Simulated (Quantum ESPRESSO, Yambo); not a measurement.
# Quasiparticle renormalisation factor Z of zincblende AlN from its valence density and ε∞

## Problem

In a G₀W₀ calculation the shift of a band edge is the self-energy correction multiplied by a factor Z. The same Z is the share of a photoemission line that stays in the quasiparticle peak. For zincblende AlN, an indirect-gap insulator, Z is to be estimated near the gap from the valence density and the dielectric constant ε∞ alone.

| quantity | symbol | value | unit | origin |
| --- | --- | --- | --- | --- |
| volume of the cell | V | 20.83 | Å³ | from the cell |
| valence electrons in the cell: 1 Al × 3 + 1 N × 5 | N | 8 | – | counted from the periodic table |
| origin of the cell | cell | relaxed in the database | – | structure |
| k-point mesh of the calculation | k | 6×6×6 | – | setting of the run |
| RPA dielectric constant with local fields on the mesh of the run | ε_∞ | 4.432 | – | computed [1] |
| Kohn-Sham gap on the mesh | E_g | 3.325 | eV | computed [2] |
| frequency treatment of the reference | ω | Godby-Needs plasmon pole | – | setting of the run |

[1] Computed: Yambo 5.3.0, RPA response with local fields on PBE, plane waves, norm-conserving pseudopotentials.

[2] Computed: Yambo 5.3.0, G0W0 on PBE, plane waves, norm-conserving pseudopotentials.

Constants: ħ^2/2m_0 = 3.81 eV Å²; e^2/4πε_0 = 14.4 eV Å; a_B = 0.52918 Å.

Starting structures of one or more of the runs behind these data came from the Materials Project. The value of ε∞ is computed, not measured.

**(a)** Give the screened interaction one pole at each wavenumber q and derive the slope of the self-energy at a band edge.

**(b)** Build a static ε(q) from the density and ε∞, and find the pole energy at long waves.

**(c)** Evaluate the slope and Z.

**(d)** Compare Z with G₀W₀ at both band edges and find which assumption limits the estimate.

## The slope of the self-energy

In the formulas of this section ω, ω_p and ω̃ are energies (ħ is absorbed), and e² stands for e²/4πε₀. Linearising the quasiparticle equation E = ε + ⟨Σ(E) − v_xc⟩ about the Kohn-Sham energy ε gives

E − ε = Z ⟨Σ(ε) − v_xc⟩, Z = 1/(1 − Σ′), Σ′ = dΣ/dω at ω = ε.

Bare exchange does not depend on ω, so only the correlation part Σᶜ counts. The first approximation treats the crystal as homogeneous in its screening, with a single pole:

ε⁻¹(q,ω) − 1 = ω_p²/(ω² − ω̃_q²).

At high frequency this has the correct free-electron form ω_p²/ω². At ω = 0 it must give the static screening, hence

ω̃_q = ω_p/√(1 − 1/ε(q)).

With v(q) = 4πe²/q², the correlation part of the interaction splits into

Wᶜ(q,ω′) = v(q) (ω_p²/2ω̃_q) [1/(ω′ − ω̃_q + iη) − 1/(ω′ + ω̃_q − iη)].

The self-energy is (i/2π)∫dω′ G(ω + ω′)Wᶜ(ω′). For an empty intermediate state ε′, the pole of G lies in the lower half-plane. Closing the contour above leaves only the pole at −ω̃_q. For a filled state the contour is closed below and leaves the pole at +ω̃_q. Since ω_p²/2ω̃_q = (1 − 1/ε)ω̃_q/2, each state contributes

v(q) |M|² (1 − 1/ε)(ω̃_q/2) / (ω − ε′ ∓ ω̃_q),

with the upper sign for empty states, the lower for filled ones, and M = ⟨ε|e^{iq·r}|ε′⟩. Both kinds have a negative slope. At a band edge both denominators of the derivative become (ω̃_q + |ε′ − ε|)².

The second approximation replaces |ε′ − ε| by the free recoil ħ²q²/2m. The sum over states then closes, Σ|M|² = 1, and

−Σ′ = ∫ d³q/(2π)³ · (4πe²/q²) · (1 − 1/ε) ω̃_q / [2(ω̃_q + ħ²q²/2m)²].

The angular integral gives 4πq² dq, so that

−Σ′ = (2e²/π) ∫₀^∞ f(q) dq, f(q) = (1 − 1/ε) ω̃_q / [2(ω̃_q + ħ²q²/2m)²].

## Static screening and the pole

Three limits of 1/(ε − 1) are known. At q = 0 an insulator has 1/(ε∞ − 1). A free-electron gas at small q has q²/q_TF². At large q, perturbation theory for electrons nearly at rest gives ε − 1 = v(q)·2n/(ħ²q²/2m), which equals [ħω_p/(ħ²q²/2m)]². The third approximation adds the three terms:

ε(q) = 1 + 1/X, X = 1/(ε∞ − 1) + q²/q_TF² + [(ħ²q²/2m)/ħω_p]².

The density is

n = N/V = 8/20.83 Å³ = 0.3841 Å⁻³.

The plasma energy follows from (ħω_p)² = 8πn e² (ħ²/2m):

ħω_p = √(8π × 0.3841 Å⁻³ × 14.40 eV Å × 3.81 eV Å²) = 23.01 eV.

For the Thomas-Fermi wavenumber, q_TF² = 4k_F/(πa_B) with k_F = (3π²n)^(1/3):

q_TF = √[4 × (3π² × 0.3841)^(1/3) / (π × 0.52918)] = 2.326 Å⁻¹.

At long waves the pole lies at

ħω̃₀ = 23.01 eV/√(1 − 1/4.432) = 26.1 eV.

If all the screening sat in one pole, this would be the cost of leaving one plasmon behind, and so the distance of the plasmon satellite below a valence peak. In a real crystal the screening is spread over many energies, and ħω̃₀ is then their root mean square, in which a high-energy tail counts heavily. The peak of the loss spectrum, and with it the satellite, can lie well below this value. The satellite energy in the table of results is to be read with this limit; no loss spectrum is set beside it here.

## Summing over wavenumbers

The integral is taken by the midpoint rule, in nine intervals of 0.5 Å⁻¹ starting at q = 0. At q = 1.25 Å⁻¹, for example:

recoil = 3.81 × 1.25² = 5.95 eV

X = 1/(4.432 − 1) + (1.25/2.326)² + (5.95/23.01)², 1/ε = X/(1 + X) = 0.393

ħω̃ = 23.01/√(1 − 0.393) = 29.5 eV

f = (1 − 0.393) × 29.5 / [2 × (29.5 + 5.95)²] = 0.00712 eV⁻¹

model screening and integrand at the centres of intervals of 0.5 1/Å (from the model's formulas):

| q (1/Å) | 1/ε | ħω̃ (eV) | recoil (eV) | integrand (1/eV) |
| --- | --- | --- | --- | --- |
| 0.25 | 0.233 | 26.3 | 0.238 | 0.0143 |
| 0.75 | 0.288 | 27.3 | 2.14 | 0.0112 |
| 1.25 | 0.393 | 29.5 | 5.95 | 0.00712 |
| 1.75 | 0.527 | 33.5 | 11.7 | 0.00389 |
| 2.25 | 0.659 | 39.4 | 19.3 | 0.00195 |
| 2.75 | 0.765 | 47.5 | 28.8 | 9.59×10⁻⁴ |
| 3.25 | 0.841 | 57.7 | 40.2 | 4.78×10⁻⁴ |
| 3.75 | 0.893 | 70.3 | 53.6 | 2.45×10⁻⁴ |
| 4.25 | 0.926 | 84.6 | 68.8 | 1.33×10⁻⁴ |

The last column adds up to 0.0403 eV⁻¹. At large q the pole energy approaches the recoil energy and f falls as q⁻⁶, so the omitted tail is below one per cent. Then

−Σ′ = (2 × 14.40 eV Å/π) × 0.0403 eV⁻¹ × 0.5 Å⁻¹ = 0.185

Z = 1/(1 + 0.185) = 0.844.

| step | symbol | value | unit |
| --- | --- | --- | --- |
| valence-electron density | n | 0.3841 | 1/Å³ |
| free-electron plasma energy | ħω_p | 23.01 | eV |
| Thomas-Fermi wavenumber | q_TF | 2.326 | 1/Å |
| sum of the integrand | Σf | 0.0403 | 1/eV |
| minus the slope | -Σ' | 0.185 | – |
| renormalisation factor | Z | 0.844 | – |
| energy of the plasmon satellite below a valence peak, long-wave limit | ħω~_0 | 26.1 | eV |

## Comparison at the two band edges

The reference is a G₀W₀ calculation on PBE, itself with a plasmon pole of the Godby-Needs kind, but with local fields and true matrix elements. Its screening was computed with more bands and a higher cutoff for the local fields than the ε∞ that enters the model. The program also warned, in the ε∞ run, that the chosen number of bands cuts through a degenerate level. No convergence test is given for either calculation, so small differences in the table should not be read as a measure of accuracy.

| quantity | model | reference value | unit | model less reference |
| --- | --- | --- | --- | --- |
| Z, against G₀W₀ at the valence-band top | 0.844 | 0.790 (a) | – | +0.054 (+6.8 %) |
| Z, against the conduction-band bottom | 0.844 | 0.839 (a) | – | +0.0050 (+0.6 %) |
| slope, against the mean of the two edges | 0.185 | 0.229 (a) | – | −0.0440 (−19.2 %) |

(a) Full calculation, as in [2].

The estimate is close at the conduction edge and too high by 0.054 at the valence edge. The reference edges differ from each other by 0.049, a difference that this model cannot produce, because it treats both edges alike. The close value at the conduction edge is therefore no proof of the model. The slope is the stricter test, and its mean is too small by about a fifth.

**Recoil.** Its influence can be bounded. Dropping it altogether leaves f = (1 − 1/ε)/(2ħω̃) in each row and raises the sum by about a third, which brings Z to roughly 0.80. Even this extreme does not reach the valence-edge value, so recoil alone cannot explain the miss there. It would, however, carry the slope past the mean of the two edges, so the mean by itself does not rule recoil out.

**Pole energy.** Real screening is spread over many energies E, including interband excitations far below 26 eV. Let ⟨…⟩ be the average over their shares of the static screening. The high-frequency limit fixes ⟨E²⟩ = ω̃², whereas the slope at small recoil needs ⟨1/E⟩, which is never less than 1/√⟨E²⟩. The single pole thus makes the slope too small there.

The reference avoids part of this error. Godby-Needs fits its pole at zero and at one imaginary frequency iE₀, where the response involves ⟨E²/(E² + E₀²)⟩. This function is concave in E², so the fitted pole lies at or below ω̃. The sign agrees with the miss; its size is not shown by this argument.

**Inhomogeneity.** A lower pole would increase the slope at both edges. The difference between them must come from the states themselves: from their matrix elements and from their distances to the other levels, which the model replaces by one free recoil. The valence top is built mainly from nitrogen 2p orbitals, where the valence density is high, and local fields probably strengthen its coupling to the screening charge. This last point is conjecture.

## What limits the accuracy

The likeliest limit on the mean slope is the assumption of a single pole whose energy is fixed by the density, rather than the values of the density or ε∞ themselves. The comparison alone does not prove this, since a smaller recoil would also raise the mean slope. The difference between the edges is lost because homogeneous screening and the free recoil make no distinction between the two states. At fixed static screening, f varies with ω̃ with the local exponent −(ω̃ − recoil)/(ω̃ + recoil), whose average over the table, weighted with f, is about −0.8. Since δZ = −Z² δ(−Σ′), a pole 10 % lower raises the slope by about 8 % and lowers Z by about 0.01. A 10 % increase in ε∞ raises the slope by only about 3 %. To reach the mean of the two edges the slope would have to grow by the factor 0.229 / 0.185 = 1.24. An error of 10 % in ε∞ would supply only a small part of that; the pole energy alone would have to fall by much more than 10 %.

From density and ε∞ alone, then, the model puts Z near the gap of zincblende AlN at about 0.84, so that roughly a sixth of the weight would leave the quasiparticle peak. Photoemission, however, starts from filled states, and at the valence top the reference loses 1 − 0.790 = 0.210, about a fifth. The estimate shows that most of the weight stays in the peak, but it understates the loss at the valence top and cannot distinguish the two band edges. Nor does the comparison of Z test the 26.1 eV, which should not be used as the position of a satellite peak.

Measured cost of this study's runs, whether or not they are used above (PBE, AlN, 2 atoms, cutoff 72 Ry), all on 8 MPI ranks of AMD EPYC 7R43 (Zen 3), shared host:

| program | run | k-mesh | bands | wall time |
| --- | --- | --- | --- | --- |
| Quantum ESPRESSO's pw.x | SCF | 8×8×8 | – | 2.5 s |
| Quantum ESPRESSO's pw.x | states at fixed density | 6×6×6 | 90 | 3 s |

Each time is that of one step. Some steps read the files of earlier runs, which need not all be listed here.

[This study's Quantum ESPRESSO runs used version 7.5.]
